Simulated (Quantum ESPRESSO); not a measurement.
**CaF2 (Fluorite): phonons by level of theory**

How much do the vibrations of CaF2 (Fluorite) move from one level of theory to another?

Program: Quantum ESPRESSO 7.5. Level of theory: DFT LDA, scalar-relativistic, plane waves, PseudoDojo norm-conserving pseudopotentials. Results are calculated unless marked as measured.

**What experiment says.**

“Microwave characterisation of CaF2 at cryogenic temperatures using a dielectric resonator technique” (2012, arxiv:1209.0110) reports for CaF2, fluorite, by TE011 dielectric resonator (Bridgman-grown crystal machined into a cylinder, 81 K): static dielectric constant (real relative permittivity at 29.25 GHz, 81 K) 6.505 ± 0.026 [Microwave value at 29.25 GHz; uncertainty dominated by sample dimensions].

**1. Starting point**

The structure is cubic, space group Fm-3m (No. 225). The conventional cell has a = 5.462 Å, b = 5.462 Å, c = 5.462 Å, α = 90.00°, β = 90.00°, γ = 90.00°. Nearest to Ca lie 8 F at 2.37 Å. Nearest to F lie 4 Ca at 2.37 Å. Farther neighbours and most contacts between anions are not listed.

**2. A first look**

A cheap run with smearing and empty bands tells whether the crystal has a gap, which decides between fixed occupations and smearing later on.

The input, probe.in:

```
 &control
    calculation='scf',
    prefix='x',
    outdir='./tmp',
    pseudo_dir='./pseudo',
    tprnfor=.true.,
    tstress=.true.,
    verbosity='high',
 /
 &system
    ibrav=0,
    nat=3,
    ntyp=2,
    ecutwfc=84.0,
    occupations='smearing',
    smearing='gaussian',
    degauss=0.01,
 /
 &electrons
    conv_thr=1.0d-07,
    mixing_beta=0.7,
    electron_maxstep=100,
 /
ATOMIC_SPECIES
 Ca     40.0780  Ca.upf
 F      18.9984  F.upf
CELL_PARAMETERS angstrom
     0.000000000    2.731000000    2.731000000
     2.731000000    0.000000000    2.731000000
     2.731000000    2.731000000    0.000000000
ATOMIC_POSITIONS crystal
 Ca     0.000000000   0.000000000   0.000000000
 F      0.250000000   0.250000000   0.250000000
 F      0.750000000   0.750000000   0.750000000
K_POINTS automatic
 6 6 6 0 0 0
```

Run with:

```sh
$ OMP_NUM_THREADS=1 mpirun -n 4 pw.x -nk 4 -in probe.in > probe.out
```

The program printed:

```text
[banners, grids, parts of the stress and lines that vanish by symmetry left out]
Program PWSCF v.7.5
     Message from routine setup:
     using ibrav=0 with symmetry is DISCOURAGED, use correct ibrav instead
[...]
kinetic-energy cutoff     =      84.0000  Ry
     charge density cutoff     =     336.0000  Ry
     scf convergence threshold =      1.0E-07
[...]
Exchange-correlation= SLA  PW   NOGX NOGC
                           (   1   4   0   0   0   0   0)
[...]
48 Sym. Ops., with inversion, found
[...]
(     0          1          0      )
                  (     0          0          1      )
[...]
( -0.0000000  1.0000000  0.0000000 )
                  ( -0.0000000  0.0000000  1.0000000 )
[...]
(     1          0         -1      )
                  (     0          0         -1      )
[...]
(    -1          1          0      )
                  (     0          1         -1      )
[...]
( -1.0000000  0.0000000 -0.0000000 )
                  ( -0.0000000  1.0000000 -0.0000000 )
[...]
number of k points=    16  Gaussian smearing, width (Ry)=  0.0100
[...]
End of self-consistent calculation
[...]
the Fermi energy is     9.3546 ev
!    total energy              =    -176.20077868 Ry
[...]
convergence has been achieved in   8 iterations
[...]
atom    1 type  1   force =     0.00000000    0.00000000    0.00000000
     atom    2 type  2   force =     0.00000000    0.00000000    0.00000000
     atom    3 type  2   force =     0.00000000   -0.00000000   -0.00000000
[...]
Total force =     0.000000     Total SCF correction =     0.000000
[...]
total   stress  (Ry/bohr**3)                   (kbar)     P=      -67.52
[...]
XML data file, charge density, pseudopotentials, collected wavefunctions

   JOB DONE.
```

It took 5.3 s on 4 MPI ranks of Arm Neoverse V1, shared host.

Numbers from this step:

```yaml
volume_per_atom: 13.58 Å³
pressure: -6.752 GPa
gap_on_the_k_mesh: 6.947 eV
```

A gap of 6.9 eV opens on this mesh, so the crystal is taken as an insulator; the start stands at -6.8 GPa.

**3. Relaxing the cell and atoms**

The relaxation runs at a cutoff a fifth above that of the response, since stress converges more slowly with the basis than frequencies do. Forces and stress are brought to rest with tight thresholds.

The input, relax.in:

```
 &control
    calculation='vc-relax',
    prefix='x',
    outdir='./tmp',
    pseudo_dir='./pseudo',
    tprnfor=.true.,
    tstress=.true.,
    forc_conv_thr=2.0d-05,
    etot_conv_thr=1.0d-07,
    nstep=40,
 /
 &system
    ibrav=0,
    nat=3,
    ntyp=2,
    ecutwfc=101,
    occupations='fixed',
    nbnd=14,
 /
 &electrons
    conv_thr=1.0d-11,
    mixing_beta=0.7,
    electron_maxstep=100,
 /
 &ions
 /
 &cell
    press_conv_thr=0.2,
 /
ATOMIC_SPECIES
 Ca     40.0780  Ca.upf
 F      18.9984  F.upf
CELL_PARAMETERS angstrom
     0.000000000    2.731000000    2.731000000
     2.731000000    0.000000000    2.731000000
     2.731000000    2.731000000    0.000000000
ATOMIC_POSITIONS crystal
 Ca     0.000000000   0.000000000   0.000000000
 F      0.250000000   0.250000000   0.250000000
 F      0.750000000   0.750000000   0.750000000
K_POINTS automatic
 6 6 6 0 0 0
```

Run with:

```sh
$ OMP_NUM_THREADS=1 mpirun -n 4 pw.x -nk 4 -in relax.in > relax.out
```

The program printed:

```text
[banners, grids, parts of the stress and lines that vanish by symmetry left out]
[banner, memory and clock lines left out]
Program PWSCF v.7.5

[...]
kinetic-energy cutoff     =     101.0000  Ry
     charge density cutoff     =     404.0000  Ry
     scf convergence threshold =      1.0E-11
[...]
energy convergence thresh.=      1.0E-07
     force convergence thresh. =      2.0E-05
     press convergence thresh. =      2.0E-01
     Exchange-correlation= SLA  PW   NOGX NOGC
                           (   1   4   0   0   0   0   0)
[...]
48 Sym. Ops., with inversion, found
[...]
number of k points=    16
[...]
End of self-consistent calculation
[...]
highest occupied, lowest unoccupied level (ev):     2.9672    9.9147
!    total energy              =    -176.20082588 Ry
[...]
convergence has been achieved in  11 iterations
[...]
atom    1 type  1   force =     0.00000000    0.00000000    0.00000000
     atom    2 type  2   force =     0.00000000    0.00000000    0.00000000
     atom    3 type  2   force =     0.00000000    0.00000000    0.00000000
     Total force =     0.000000     Total SCF correction =     0.000000
[...]
total   stress  (Ry/bohr**3)                   (kbar)     P=      -67.04
[...]
number of bfgs steps    =   0
[...]
CELL_PARAMETERS (angstrom)
[...]
ATOMIC_POSITIONS (crystal)
Ca               0.0000000000        0.0000000000        0.0000000000
F                0.2500000000        0.2500000000        0.2500000000
F                0.7500000000        0.7500000000        0.7500000000
[...]
New effective cutoffs (rho, wfc):  412.52  103.34
[...]
End of self-consistent calculation
[...]
highest occupied, lowest unoccupied level (ev):     3.3076   10.4606
!    total energy              =    -176.20426147 Ry
[...]
convergence has been achieved in   7 iterations
[...]
atom    1 type  1   force =     0.00000000    0.00000000    0.00000000
     atom    2 type  2   force =    -0.00000000   -0.00000000    0.00000000
     atom    3 type  2   force =     0.00000000   -0.00000000   -0.00000000
     Total force =     0.000000     Total SCF correction =     0.000000
[...]
total   stress  (Ry/bohr**3)                   (kbar)     P=      -40.87
[...]
number of bfgs steps    =   1
[...]
CELL_PARAMETERS (angstrom)
[...]
ATOMIC_POSITIONS (crystal)
Ca               0.0000000000        0.0000000000        0.0000000000
[...]
New effective cutoffs (rho, wfc):  426.90  106.94
[...]
End of self-consistent calculation
[...]
highest occupied, lowest unoccupied level (ev):     3.8427   11.3137
!    total energy              =    -176.20588839 Ry
[...]
convergence has been achieved in   9 iterations
[...]
atom    1 type  1   force =     0.00000000    0.00000000    0.00000000
     atom    2 type  2   force =     0.00000000   -0.00000000    0.00000000
     atom    3 type  2   force =    -0.00000000    0.00000000   -0.00000000
     Total force =     0.000000     Total SCF correction =     0.000000
[...]
total   stress  (Ry/bohr**3)                   (kbar)     P=        7.23
[...]
number of bfgs steps    =   2
[...]
CELL_PARAMETERS (angstrom)
[...]
ATOMIC_POSITIONS (crystal)
[...]
New effective cutoffs (rho, wfc):  424.75  106.40
[...]
End of self-consistent calculation
[...]
highest occupied, lowest unoccupied level (ev):     3.7621   11.1854
!    total energy              =    -176.20593129 Ry
[...]
convergence has been achieved in   8 iterations
[...]
atom    1 type  1   force =     0.00000000   -0.00000000    0.00000000
     atom    2 type  2   force =     0.00000000   -0.00000000   -0.00000000
     atom    3 type  2   force =    -0.00000000    0.00000000    0.00000000
     Total force =     0.000000     Total SCF correction =     0.000000
[...]
total   stress  (Ry/bohr**3)                   (kbar)     P=       -0.58
[...]
number of bfgs steps    =   3
[...]
CELL_PARAMETERS (angstrom)
[...]
ATOMIC_POSITIONS (crystal)
[...]
New effective cutoffs (rho, wfc):  424.91  106.44
[...]
End of self-consistent calculation
[...]
highest occupied, lowest unoccupied level (ev):     3.7680   11.1949
!    total energy              =    -176.20593158 Ry
[...]
convergence has been achieved in   5 iterations
[...]
atom    1 type  1   force =    -0.00000000    0.00000000    0.00000000
     atom    2 type  2   force =    -0.00000000    0.00000000   -0.00000000
     atom    3 type  2   force =     0.00000000   -0.00000000    0.00000000
     Total force =     0.000000     Total SCF correction =     0.000000
[...]
total   stress  (Ry/bohr**3)                   (kbar)     P=       -0.01
[...]
number of bfgs steps    =   4
[...]
small trust_radius: resetting bfgs history
[...]
CELL_PARAMETERS (angstrom)
[...]
ATOMIC_POSITIONS (crystal)
[...]
New effective cutoffs (rho, wfc):  424.91  106.44
[...]
End of self-consistent calculation
[...]
highest occupied, lowest unoccupied level (ev):     3.7681   11.1950
!    total energy              =    -176.20593158 Ry
[...]
convergence has been achieved in   2 iterations
[...]
atom    1 type  1   force =    -0.00000000   -0.00000000    0.00000000
     atom    2 type  2   force =     0.00000000   -0.00000000   -0.00000000
     atom    3 type  2   force =    -0.00000000    0.00000000    0.00000000
     Total force =     0.000000     Total SCF correction =     0.000000
[...]
total   stress  (Ry/bohr**3)                   (kbar)     P=       -0.00
[...]
bfgs converged in   6 scf cycles and   5 bfgs steps
[...]
End of BFGS Geometry Optimization
     Final enthalpy           =    -176.2059315784 Ry
     File ./tmp/x.bfgs deleted, as requested
[...]
CELL_PARAMETERS (angstrom)
[...]
ATOMIC_POSITIONS (crystal)
[...]
F                0.2500000000        0.2500000000        0.2500000000
F                0.7500000000        0.7500000000        0.7500000000
[...]
Final scf calculation at the relaxed structure.
[...]
kinetic-energy cutoff     =     101.0000  Ry
     charge density cutoff     =     404.0000  Ry
     scf convergence threshold =      1.0E-13
[...]
press convergence thresh. =      2.0E-01
     Exchange-correlation= SLA  PW   NOGX NOGC
                           (   1   4   0   0   0   0   0)
[...]
48 Sym. Ops., with inversion, found
[...]
number of k points=    16
[...]
c_bands:  1 eigenvalues not converged
     c_bands:  1 eigenvalues not converged
[...]
End of self-consistent calculation
[...]
highest occupied, lowest unoccupied level (ev):     3.7681   11.1950
!    total energy              =    -176.20592231 Ry
[...]
convergence has been achieved in  11 iterations
[...]
atom    1 type  1   force =     0.00000000    0.00000000    0.00000000
     atom    2 type  2   force =     0.00000000    0.00000000    0.00000000
     atom    3 type  2   force =    -0.00000000    0.00000000    0.00000000
     Total force =     0.000000     Total SCF correction =     0.000000
[...]
total   stress  (Ry/bohr**3)                   (kbar)     P=       -0.08
[...]
XML data file, charge density, pseudopotentials, collected wavefunctions
```

Elapsed: 33 s, on 4 MPI ranks.

The steps of the relaxation:

```
step  energy less that of the first step (eV)  largest force (eV/Å)  pressure (GPa)  volume (Å³)
   1                                   0.0000                0.0000           -6.70        40.74
   2                                  -0.0467                0.0000           -4.09        39.36
   3                                  -0.0689                0.0000            0.72        37.39
   4                                  -0.0695                0.0000           -0.06        37.67
   5                                  -0.0695                0.0000            0.00        37.65
   6                                  -0.0695                0.0000            0.00        37.65
   7                                  -0.0693                0.0000           -0.01        37.65
```

```
conventional cell, symmetrised  before  after  change
                         a (Å)   5.462  5.320  -2.6 %
                         b (Å)   5.462  5.320  -2.6 %
                         c (Å)   5.462  5.320  -2.6 %
              volume (Å³/atom)   13.58  12.55  -7.6 %
```

Final coordinates:

```
Ca F
1.0
     0.00000    2.66021    2.66021
     2.66021    0.00000    2.66021
     2.66021    2.66021    0.00000
Ca F
1 2
Direct
  0.00000 0.00000 0.00000
  0.25000 0.25000 0.25000
  0.75000 0.75000 0.75000
```

The last row of the table of steps is pw.x's closing run on a basis chosen anew for the final cell, so its energy can jump.

Numbers from this step:

```
volume per atom   : 12.55 Å³
pressure          : -0.008 GPa
gap on the k-mesh : 7.427 eV
```

The volume changes by -7.6 % from the cell with which this run began.

**4. Ground state**

Perturbation theory inherits every error of the wavefunctions, so the threshold is set near the limit of the arithmetic. With a gap, occupations are fixed, which also allows the response to an electric field.

The input, scf.in:

```
 &control
    calculation='scf',
    prefix='x',
    outdir='./tmp',
    pseudo_dir='./pseudo',
    tprnfor=.true.,
    tstress=.true.,
 /
 &system
    ibrav=0,
    nat=3,
    ntyp=2,
    ecutwfc=84.0,
    occupations='fixed',
    nbnd=14,
 /
 &electrons
    conv_thr=1.0d-12,
    mixing_beta=0.7,
    electron_maxstep=100,
 /
ATOMIC_SPECIES
 Ca     40.0780  Ca.upf
 F      18.9984  F.upf
CELL_PARAMETERS angstrom
     0.000000000    2.660210951    2.660210951
     2.660210951    0.000000000    2.660210951
     2.660210951    2.660210951    0.000000000
ATOMIC_POSITIONS crystal
 Ca     0.000000000   0.000000000   0.000000000
 F      0.250000000   0.250000000   0.250000000
 F      0.750000000   0.750000000   0.750000000
K_POINTS automatic
 6 6 6 0 0 0
```

Run with:

```sh
$ OMP_NUM_THREADS=1 mpirun -n 4 pw.x -nk 4 -in scf.in > scf.out
```

The program printed:

```text
[banners, grids, parts of the stress and lines that vanish by symmetry left out]
[banner, memory and clock lines left out]
Program PWSCF v.7.5

[...]
kinetic-energy cutoff     =      84.0000  Ry
     charge density cutoff     =     336.0000  Ry
     scf convergence threshold =      1.0E-12
[...]
Exchange-correlation= SLA  PW   NOGX NOGC
                           (   1   4   0   0   0   0   0)
[...]
48 Sym. Ops., with inversion, found
[...]
number of k points=    16
[...]
End of self-consistent calculation
[...]
highest occupied, lowest unoccupied level (ev):     3.7680   11.1950
!    total energy              =    -176.20587441 Ry
[...]
convergence has been achieved in  13 iterations
[...]
atom    1 type  1   force =     0.00000000    0.00000000    0.00000000
     atom    2 type  2   force =     0.00000000    0.00000000    0.00000000
     atom    3 type  2   force =     0.00000000    0.00000000    0.00000000
     Total force =     0.000000     Total SCF correction =     0.000000
[...]
total   stress  (Ry/bohr**3)                   (kbar)     P=       -0.11
[...]
XML data file, charge density, pseudopotentials, collected wavefunctions
```

Wall time 7.2 s (4 MPI ranks); 28 s of CPU time.

This step gave:

- pressure: -0.01100 GPa

The cell stands at -0.011 GPa, close enough for phonons.

(Continued in part 2 of 5.)

[Host names and launcher messages were left out of these logs when they were recorded.]

[Logs are printed without paths, hosts, clocks, repeated set-up lines and the standing remarks that a program may print on its own settings, such as how far it seeks lower states.]

[Hosts, paths, dates, database ids (printed as entryN), source tags and the programs' standing remarks are cut or masked in the printed files.]
